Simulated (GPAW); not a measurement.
# Collinear magnetic orders of Fe4N with GPAW

Wanted: the moments of Fe4N and the energy of each order that was tried.

Program: GPAW 26.7.0. Level of theory: LDA; plane waves with GPAW's PAW setups, scalar-relativistic. Results are calculated unless marked as measured.

**1. The starting structure**

It takes space group Pm-3m (No. 221, cubic). Conventional cell: a = 3.674 Å, b = 3.674 Å, c = 3.674 Å, α = 90.00°, β = 90.00°, γ = 90.00°. Nearest to Fe lie 2 N at 1.84 Å. Fe has 12 Fe at 2.60 Å nearest. Nearest to N lie 6 Fe at 1.84 Å. Farther neighbours and most contacts between anions are not listed.

Structure file:

```cif
data_structure
_symmetry_space_group_name_H-M 'Pm-3m'
_symmetry_Int_Tables_number 221
_cell_length_a 3.6737
_cell_length_b 3.6737
_cell_length_c 3.6737
_cell_angle_alpha 90.000
_cell_angle_beta 90.000
_cell_angle_gamma 90.000
_cell_volume 49.58
loop_
_atom_site_label
_atom_site_type_symbol
_atom_site_symmetry_multiplicity
_atom_site_Wyckoff_symbol
_atom_site_fract_x
_atom_site_fract_y
_atom_site_fract_z
_atom_site_occupancy
Fe1 Fe 3 c 0.00000 0.50000 0.50000 1
Fe2 Fe 1 a 0.00000 0.00000 0.00000 1
N1 N 1 b 0.50000 0.50000 0.50000 1
```

The cell comes from a database of computed structures and need not be the stable phase.

The settings of this session are not all sound (see the inputs), so it shows what such settings give, not the properties of the crystal.

**2. Run 1 (ferro ++++)**

Parallel moments need no larger cell; this start tests for a ferromagnetic state only.

Contents of order1.py:

```python
import json
import numpy as np
from ase import Atoms
from ase.parallel import paropen, parprint
from gpaw import GPAW

atoms = Atoms(['Fe', 'Fe', 'Fe', 'Fe', 'N'],
    cell=[[3.673673, 0.0, 0.0],
         [0.0, 3.673673, 0.0],
         [0.0, 0.0, 3.673673]],
    scaled_positions=[[0.0, 0.5, 0.5],
         [0.5, 0.5, 0.0],
         [0.5, 0.0, 0.5],
         [0.0, 0.0, 0.0],
         [0.5, 0.5, 0.5]],
    pbc=True,
    magmoms=[2.8, 2.8, 2.8, 2.8, 0.0])
atoms.calc = GPAW(mode={'name': 'pw', 'ecut': 700},
    xc='LDA',
    kpts={'size': (4, 4, 4), 'gamma': True},
    occupations={'name': 'fermi-dirac', 'width': 0.05},
    convergence={'density': 1e-05, 'energy': 1e-05},
    maxiter=200,
    symmetry={'tolerance': 1e-4},
    txt='order1.txt')
e = atoms.get_potential_energy(force_consistent=True)
res = {'free_energy': e, 'energy_sigma0': atoms.get_potential_energy(), 'fermi_energy': atoms.calc.get_fermi_level()}
res['moments'] = atoms.get_magnetic_moments().tolist()
res['total'] = atoms.get_magnetic_moment()
parprint('site moments (muB):', np.round(res['moments'], 3))
parprint(f"total moment: {res['total']:.3f} muB")
parprint(f'free energy: {e:.6f} eV')
atoms.calc.write('order1.gpw')
with paropen('results.json', 'w') as f:
    json.dump(res, f)
```

Started as:

```console
> OMP_NUM_THREADS=1 mpirun -n 2 gpaw python order1.py > order1.log
```

The log of the run:

```text
site moments (muB): [ 1.453  1.453  1.453  2.873 -0.007]
total moment: 7.276 muB
free energy: -50.340041 eV

--- order1.txt ---
Input parameters:
  mode=PW(ecut=700),
  convergence={'density': 1e-05, 'energy': 1e-05},
  kpts=MonkhorstPack(size=(4, 4, 4), gamma=True),
  maxiter=200,
  occupations=Occupations(name='fermi-dirac', width=0.05),
  symmetry=Symmetry(tolerance=0.0001),
  xc=XC(name='LDA')

Diagonalizing LCAO Hamiltonian
Converting LCAO to pw mode
   .--------.
  /|        |
 * |        |
 |Fe   N    |
 | |        |
 | .-Fe-----.
 |/    Fe  /
 Fe-------*

Atoms  # Å, Bohr magnetons
|   | symbol |        x |        y |        z |    initial magnetic moments |
|---|--------|----------|----------|----------|-----------------------------|
| 0 |     Fe | 0.000000 | 1.836836 | 1.836836 | ( 0.0000,  0.0000,  2.8000) |
| 1 |     Fe | 1.836836 | 1.836836 | 0.000000 | ( 0.0000,  0.0000,  2.8000) |
| 2 |     Fe | 1.836836 | 0.000000 | 1.836836 | ( 0.0000,  0.0000,  2.8000) |
| 3 |     Fe | 0.000000 | 0.000000 | 0.000000 | ( 0.0000,  0.0000,  2.8000) |
| 4 |      N | 1.836836 | 1.836836 | 1.836836 | ( 0.0000,  0.0000,  0.0000) |

Unit cell  # Å
| periodic |        x |        y |        z |  lengths |    angles |
|----------|----------|----------|----------|----------|-----------|
|      yes | 3.673673 | 0.000000 | 0.000000 | 3.673673 | 90.000000 |
|      yes | 0.000000 | 3.673673 | 0.000000 | 3.673673 | 90.000000 |
|      yes | 0.000000 | 0.000000 | 3.673673 | 3.673673 | 90.000000 |

Number of symmetries: 48

BZ-sampling:
  Number of BZ points: 64
  Number of IBZ points: 10

  Monkhorst-Pack size: [4, 4, 4]
  Monkhorst-Pack shift: [0.125, 0.125, 0.125]

K-points  # in reciprocal-cell coordinates
|   |                                coordinates |     weight |
|---|--------------------------------------------|------------|
| 0 | (  0.00000000,   0.00000000,   0.00000000) | 0.01562500 |
| 1 | (  0.25000000,   0.00000000,   0.00000000) | 0.09375000 |
| 2 | (  0.25000000,   0.25000000,   0.00000000) | 0.18750000 |
| 3 | (  0.25000000,   0.25000000,   0.25000000) | 0.12500000 |
| 4 | (  0.50000000,   0.00000000,   0.00000000) | 0.04687500 |
| 5 | (  0.50000000,   0.25000000,   0.00000000) | 0.18750000 |
| 6 | (  0.50000000,   0.25000000,   0.25000000) | 0.18750000 |
| 7 | (  0.50000000,   0.50000000,   0.00000000) | 0.04687500 |
| 8 | (  0.50000000,   0.50000000,   0.25000000) | 0.09375000 |
| 9 | (  0.50000000,   0.50000000,   0.50000000) | 0.01562500 |

Plane wave coefficients: 2176
Cutoff: 700.0 eV

Spin-components: 2 (collinear spins)
Bands:           33
Projectors:      29
Spin-degeneracy: 1
Datatype:        complex128

Parallelization:
  kpt:    2
  domain: 1
  band:   1

Density:
  Valence electrons: 37.0
  Components: 2
  Grid points: [24 24 24]
  Charge: 0.0  # |e|

Potential:
  Grid points: [24 24 24]

species:
  Fe:
    name:    Iron
    Z:       26.0
    valence: 8
    core:    18
    charge:  0.0  # [|e|]
    compensation charges:
      type: gauss
      rc: 0.33  # [Å]
      lmax: 2
    cutoffs:
      filter: 2.06  # [Å]
      core: 2.67  # [Å]
    projectors
    | kind |    occ | energy [eV] | rcut [Å] |
    |------|--------|-------------|----------|
    |   4s |  2.000 |      -5.481 |    1.164 |
    |   4p |  0.000 |      -1.431 |    1.058 |
    |   3d |  6.000 |      -7.753 |    1.058 |
    |    s |        |      21.730 |    1.164 |
    |    p |        |      25.780 |    1.058 |
    |    d |        |      19.459 |    1.058 |

    Using partial waves for Fe as LCAO basis

  N:
    name:    Nitrogen
    Z:       7.0
    valence: 5
    core:    2
    charge:  0.0  # [|e|]
    compensation charges:
      type: gauss
      rc: 0.18  # [Å]
      lmax: 2
    cutoffs:
      filter: 1.11  # [Å]
      core: 0.96  # [Å]
    projectors
    | kind |    occ | energy [eV] | rcut [Å] |
    |------|--------|-------------|----------|
    |   2s |  2.000 |     -18.420 |    0.603 |
    |   2p |  3.000 |      -7.237 |    0.529 |
    |    s |        |       8.791 |    0.603 |
    |    p |        |      19.974 |    0.529 |
    |    d |        |       0.000 |    0.577 |

    Using partial waves for N as LCAO basis

Reference energy: -139702.631926  # eV

eigensolver:
  PPCG
  Converge bands: occupied
  niter=2

density mixing:
  MSR1-Mixer
  Pratt-step length: 0.05
  Maximum mixing coefficient: 0.75
  Old densities: 10
  SVD Regularization: 0.005
  Good broyden scale: 1.0
  Trust region scale: 1.0
  Backstep threshold: 4.0
  History deletion threshold: 6.0
  Fourier metric: weight=20.0, sigma=0.015

occupation numbers:
  Fermi-Dirac:
    width: 0.0500  # eV

poisson solver:
  ecut: 5600.0  # eV

xc functional:
  name: None

convergence criteria:
- Maximum integral of absolute [dens]ity change: 1e-05 electrons / valence electron
- Maximum [total energy] change in last 3 cyles: 1e-05 eV / valence electron
- Maximum integral of absolute [eigenst]ate change: 4e-08 eV^2 / valence electron
maximum number of iterations: 200

SCF iterations
|iter     |      energy | eigst |  dens |  magmom |
|---------|-------------|-------|-------|---------|
|iter:   1|       0s |  -50.544548 | +0.77 |       | +11.2143|
|iter:   2|       1s |  -50.310912 | -1.07 | -1.00 | +11.1355|
|iter:   3|       3s |  -50.260961 | -1.07 | -1.04 | +10.3512|
|iter:   4|       4s |  -51.102942 | -1.20 | -0.98 | +10.0881|
|iter:   5|       6s |  -50.038698 | -1.34 | -0.84 |  +9.7588|
|iter:   6|       7s |  -50.175985 | -2.41 | -1.29 |  +8.9423|
|iter:   7|       8s |  -50.273048 | -2.42 | -1.48 |  +7.8739|
|iter:   8|      10s |  -50.299483 | -2.32 | -1.52 |  +6.9556|
|iter:   9|      11s |  -50.320114 | -2.80 | -1.74 |  +7.4418|
|iter:  10|      13s |  -50.320302 | -3.08 | -2.12 |  +7.1132|
|iter:  11|      14s |  -50.321893 | -3.85 | -2.31 |  +7.2397|
|iter:  12|      15s |  -50.322085 | -4.75 | -3.00 |  +7.2750|
|iter:  13|      17s |  -50.322038c| -4.97 | -3.15 |  +7.2690|
|iter:  14|      18s |  -50.322074c| -5.51 | -3.56 |  +7.2756|
|iter:  15|      20s |  -50.322073c| -5.97 | -4.06 |  +7.2757|
|iter:  16|      21s |  -50.322082c| -6.34 | -4.33 |  +7.2765|
|iter:  17|      22s |  -50.322082c| -6.67 | -5.01c|  +7.2764|
|iter:  18|      23s |  -50.322082c| -6.95 | -5.32c|  +7.2764|
|iter:  19|      24s |  -50.322082c| -7.19 | -5.91c|  +7.2764|
|iter:  20|      25s |  -50.322082c| -7.42c| -6.28c|  +7.2764|

Converged in 20 steps
Energy contributions relative to reference atoms: (reference = -139702.631926)

Energy contributions:
  Kinetic:          45.631363
  Coulomb:         -38.624935
  Zero:              0.448793
  External:          0.000000
  Xc:              -57.759344
  Entropy:          -0.035918
  Spinorbit:         0.000000
  ----------------------------
  Free energy:     -50.340041
  Extrapolated:    -50.322082

dipole moment: (-18.065356, -18.065356, -18.065356)  # |e|*Ang

Total magnetic moment: (0.000000, 0.000000, 7.276424)

Local magnetic moments
|        x |        y |         z |
|----------|----------|-----------|
| 0.000000 | 0.000000 |  1.453182 |  # Fe   0
| 0.000000 | 0.000000 |  1.453182 |  # Fe   1
| 0.000000 | 0.000000 |  1.453182 |  # Fe   2
| 0.000000 | 0.000000 |  2.872765 |  # Fe   3
| 0.000000 | 0.000000 | -0.007003 |  # N    4

Fermi level: 10.615
Eigenvalues  # (at kpt = [0.000, 0.000, 0.000])
| band index |      eig [eV] | occ [0-1] |      eig [eV] | occ [0-1] |
|------------|---------------|-----------|---------------|-----------|
|          0 |        -7.534 |     1.000 |        -7.408 |     1.000 |
|        ... |               |           |               |           |
|         12 |         8.124 |     1.000 |         9.874 |     1.000 |
|         13 |         9.193 |     1.000 |        10.518 |     0.874 |
|         14 |         9.193 |     1.000 |        10.518 |     0.874 |
|         15 |         9.887 |     1.000 |        11.994 |     0.000 |
|         16 |         9.887 |     1.000 |        11.994 |     0.000 |
|         17 |        10.466 |     0.951 |        11.994 |     0.000 |
|         18 |        10.466 |     0.951 |        12.195 |     0.000 |
|         19 |        10.466 |     0.951 |        12.195 |     0.000 |
|         20 |        10.538 |     0.823 |        12.253 |     0.000 |
|         21 |        10.538 |     0.823 |        12.749 |     0.000 |
|         22 |        10.538 |     0.823 |        12.749 |     0.000 |
|         23 |        10.578 |     0.679 |        12.749 |     0.000 |
|         24 |        13.912 |     0.000 |        15.019 |     0.000 |
|         25 |        15.675 |     0.000 |        16.037 |     0.000 |
|         26 |        15.675 |     0.000 |        16.037 |     0.000 |
|        ... |               |           |               |           |
|         32 |        25.975 |     0.000 |        26.783 |     0.000 |

No gap
No difference between direct/indirect transitions
```

Wall time 33 s (2 MPI ranks of Arm Neoverse V1, shared host); peak memory 0.42 GiB; 65 s of CPU time.

Spin moment in the augmentation sphere by atom:

```
atom  spin moment in the augmentation sphere (μB)
 Fe1                                         1.45
 Fe2                                         1.45
 Fe3                                         1.45
 Fe4                                         2.87
  N5                                        -0.01
```

Numbers from this step:

| Quantity | Value |
| --- | --- |
| magnetization | 7.276 μB |
| final state | ferromagnetic |

After 20 cycles the largest moment stands at 2.87 μB.

**3. Order 2, typed as antiferro ++--**

Another pattern of signs weighs the neighbour shells otherwise.

order2.py is the script of step 2 with these lines changed:

```diff
@@ -16,3 +16,3 @@
     pbc=True,
-    magmoms=[2.8, 2.8, 2.8, 2.8, 0.0])
+    magmoms=[2.8, 2.8, -2.8, -2.8, 0.0])
 atoms.calc = GPAW(mode={'name': 'pw', 'ecut': 700},
@@ -24,3 +24,3 @@
     symmetry={'tolerance': 1e-4},
-    txt='order1.txt')
+    txt='order2.txt')
 e = atoms.get_potential_energy(force_consistent=True)
@@ -32,3 +32,3 @@
 parprint(f'free energy: {e:.6f} eV')
-atoms.calc.write('order1.gpw')
+atoms.calc.write('order2.gpw')
 with paropen('results.json', 'w') as f:
```

Started as:

```console
> OMP_NUM_THREADS=1 mpirun -n 2 gpaw python order2.py > order2.log
```

The log of the run:

```text
site moments (muB): [-1.453 -1.453 -1.453 -2.873  0.007]
total moment: -7.276 muB
free energy: -50.340041 eV

--- order2.txt ---
Input parameters:
  mode=PW(ecut=700),
  convergence={'density': 1e-05, 'energy': 1e-05},
  kpts=MonkhorstPack(size=(4, 4, 4), gamma=True),
  maxiter=200,
  occupations=Occupations(name='fermi-dirac', width=0.05),
  symmetry=Symmetry(tolerance=0.0001),
  xc=XC(name='LDA')

Diagonalizing LCAO Hamiltonian
Converting LCAO to pw mode
   .--------.
  /|        |
 * |        |
 |Fe   N    |
 | |        |
 | .-Fe-----.
 |/    Fe  /
 Fe-------*

Atoms  # Å, Bohr magnetons
|   | symbol |        x |        y |        z |    initial magnetic moments |
|---|--------|----------|----------|----------|-----------------------------|
| 0 |     Fe | 0.000000 | 1.836836 | 1.836836 | ( 0.0000,  0.0000,  2.8000) |
| 1 |     Fe | 1.836836 | 1.836836 | 0.000000 | ( 0.0000,  0.0000,  2.8000) |
| 2 |     Fe | 1.836836 | 0.000000 | 1.836836 | ( 0.0000,  0.0000, -2.8000) |
| 3 |     Fe | 0.000000 | 0.000000 | 0.000000 | ( 0.0000,  0.0000, -2.8000) |
| 4 |      N | 1.836836 | 1.836836 | 1.836836 | ( 0.0000,  0.0000,  0.0000) |

Unit cell  # Å
| periodic |        x |        y |        z |  lengths |    angles |
|----------|----------|----------|----------|----------|-----------|
|      yes | 3.673673 | 0.000000 | 0.000000 | 3.673673 | 90.000000 |
|      yes | 0.000000 | 3.673673 | 0.000000 | 3.673673 | 90.000000 |
|      yes | 0.000000 | 0.000000 | 3.673673 | 3.673673 | 90.000000 |

Number of symmetries: 16

BZ-sampling:
  Number of BZ points: 64
  Number of IBZ points: 18

  Monkhorst-Pack size: [4, 4, 4]
  Monkhorst-Pack shift: [0.125, 0.125, 0.125]

Plane wave coefficients: 2176
Cutoff: 700.0 eV

Spin-components: 2 (collinear spins)
Bands:           27
Projectors:      29
Spin-degeneracy: 1
Datatype:        complex128

Parallelization:
  kpt:    2
  domain: 1
  band:   1

Density:
  Valence electrons: 37.0
  Components: 2
  Grid points: [24 24 24]
  Charge: 0.0  # |e|

Potential:
  Grid points: [24 24 24]

[... setups left out ...]
Reference energy: -139702.631926  # eV

eigensolver:
  PPCG
  Converge bands: occupied
  niter=2

density mixing:
  MSR1-Mixer
  Pratt-step length: 0.05
  Maximum mixing coefficient: 0.75
  Old densities: 10
  SVD Regularization: 0.005
  Good broyden scale: 1.0
  Trust region scale: 1.0
  Backstep threshold: 4.0
  History deletion threshold: 6.0
  Fourier metric: weight=20.0, sigma=0.015

occupation numbers:
  Fermi-Dirac:
    width: 0.0500  # eV

poisson solver:
  ecut: 5600.0  # eV

xc functional:
  name: None

convergence criteria:
- Maximum integral of absolute [dens]ity change: 1e-05 electrons / valence electron
- Maximum [total energy] change in last 3 cyles: 1e-05 eV / valence electron
- Maximum integral of absolute [eigenst]ate change: 4e-08 eV^2 / valence electron
maximum number of iterations: 200

SCF iterations
|iter     |      energy | eigst |  dens |  magmom |
|---------|-------------|-------|-------|---------|
|iter:   1|       0s |  -50.067050 | +0.83 |       |  +0.0000|
|iter:   2|       2s |  -49.778075 | -0.85 | -0.95 |  -0.0249|
|iter:   3|       4s |  -51.544949 | -0.33 | -0.99 |  -0.4635|
|iter:   4|       5s |  -51.898305 | -0.40 | -0.73 |  -0.2423|
|iter:   5|       7s |  -49.488966 | -0.74 | -0.64 |  -0.3042|
|iter:   6|       9s |  -50.427019 | -1.10 | -1.22 |  -0.7058|
|iter:   7|      11s |  -49.792580 | -1.05 | -0.96 |  -0.7499|
|iter:   8|      13s |  -49.877571 | -1.44 | -1.16 |  -1.3652|
|iter:   9|      15s |  -49.851768 | -1.72 | -1.28 |  -2.1466|
|iter:  10|      17s |  -49.961566 | -1.85 | -1.39 |  -2.8026|
[... 18 iterations left out ...]
|iter:  29|      54s |  -50.319502 | -3.12 | -2.27 |  -7.1027|
|iter:  30|      56s |  -50.322272 | -3.61 | -2.47 |  -7.3116|
|iter:  31|      58s |  -50.321927 | -4.55 | -2.90 |  -7.2591|
|iter:  32|      60s |  -50.322150c| -4.66 | -3.23 |  -7.2899|
|iter:  33|      62s |  -50.322079c| -5.34 | -3.46 |  -7.2761|
|iter:  34|      64s |  -50.322081c| -6.14 | -4.22 |  -7.2762|
|iter:  35|      65s |  -50.322082c| -6.57 | -4.45 |  -7.2765|
|iter:  36|      67s |  -50.322082c| -6.94 | -4.62 |  -7.2764|
|iter:  37|      69s |  -50.322082c| -7.33 | -5.40c|  -7.2764|
|iter:  38|      71s |  -50.322082c| -7.54c| -5.49c|  -7.2764|

Converged in 38 steps
Energy contributions relative to reference atoms: (reference = -139702.631926)

Energy contributions:
  Kinetic:          45.631068
  Coulomb:         -38.624583
  Zero:              0.448740
  External:          0.000000
  Xc:              -57.759349
  Entropy:          -0.035918
  Spinorbit:         0.000000
  ----------------------------
  Free energy:     -50.340041
  Extrapolated:    -50.322082

dipole moment: (-18.065356, -18.065352, -18.065356)  # |e|*Ang

Total magnetic moment: (0.000000, 0.000000, -7.276425)

Local magnetic moments
|        x |        y |         z |
|----------|----------|-----------|
| 0.000000 | 0.000000 | -1.453176 |  # Fe   0
| 0.000000 | 0.000000 | -1.453176 |  # Fe   1
| 0.000000 | 0.000000 | -1.453183 |  # Fe   2
| 0.000000 | 0.000000 | -2.872769 |  # Fe   3
| 0.000000 | 0.000000 |  0.007004 |  # N    4

Fermi level: 10.615
Eigenvalues  # (at kpt = [0.000, 0.000, 0.000])
| band index |      eig [eV] | occ [0-1] |      eig [eV] | occ [0-1] |
|------------|---------------|-----------|---------------|-----------|
|          0 |        -7.408 |     1.000 |        -7.534 |     1.000 |
|        ... |               |           |               |           |
|         12 |         9.874 |     1.000 |         8.124 |     1.000 |
|         13 |        10.518 |     0.874 |         9.193 |     1.000 |
|         14 |        10.518 |     0.874 |         9.193 |     1.000 |
|         15 |        11.994 |     0.000 |         9.887 |     1.000 |
|         16 |        11.994 |     0.000 |         9.887 |     1.000 |
|         17 |        11.994 |     0.000 |        10.466 |     0.951 |
|         18 |        12.195 |     0.000 |        10.466 |     0.951 |
|         19 |        12.195 |     0.000 |        10.466 |     0.951 |
|         20 |        12.253 |     0.000 |        10.538 |     0.823 |
|         21 |        12.749 |     0.000 |        10.538 |     0.823 |
|         22 |        12.749 |     0.000 |        10.538 |     0.823 |
|         23 |        12.749 |     0.000 |        10.578 |     0.679 |
|         24 |        15.019 |     0.000 |        13.912 |     0.000 |
|         25 |        16.037 |     0.000 |        15.675 |     0.000 |
|         26 |        16.037 |     0.000 |        15.675 |     0.000 |

No gap
No difference between direct/indirect transitions
```

It took 78 s on 2 MPI ranks; peak memory 0.43 GiB; 2.6 min of CPU time.

Spin moment in the augmentation sphere by atom:

```
atom  spin moment in the augmentation sphere (μB)
 Fe1                                        -1.45
 Fe2                                        -1.45
 Fe3                                        -1.45
 Fe4                                        -2.87
  N5                                         0.01
```

Numbers from this step:

```yaml
magnetization: -7.276 μB
final_state: ferromagnetic
```

On 2 Fe atoms the moment turned against its typed sign.

It lies level with the first start, and its largest moment is 2.87 μB against 2.87 μB.

(Continued in part 2 of 2.)

[Logs and program files are shortened in this print: banners, set-up blocks, solver, clock and traceback lines can be left out without a mark of their own.]

[Logs are printed without paths, hosts, clocks, repeated set-up lines and the standing remarks that a program may print on its own settings, such as how far it seeks lower states.]

[Hosts, paths, dates, database ids (printed as entryN), source tags and the programs' standing remarks are cut or masked in the printed files.]

[Where a cell is said to come from a database of computed structures, the database is the Materials Project.]
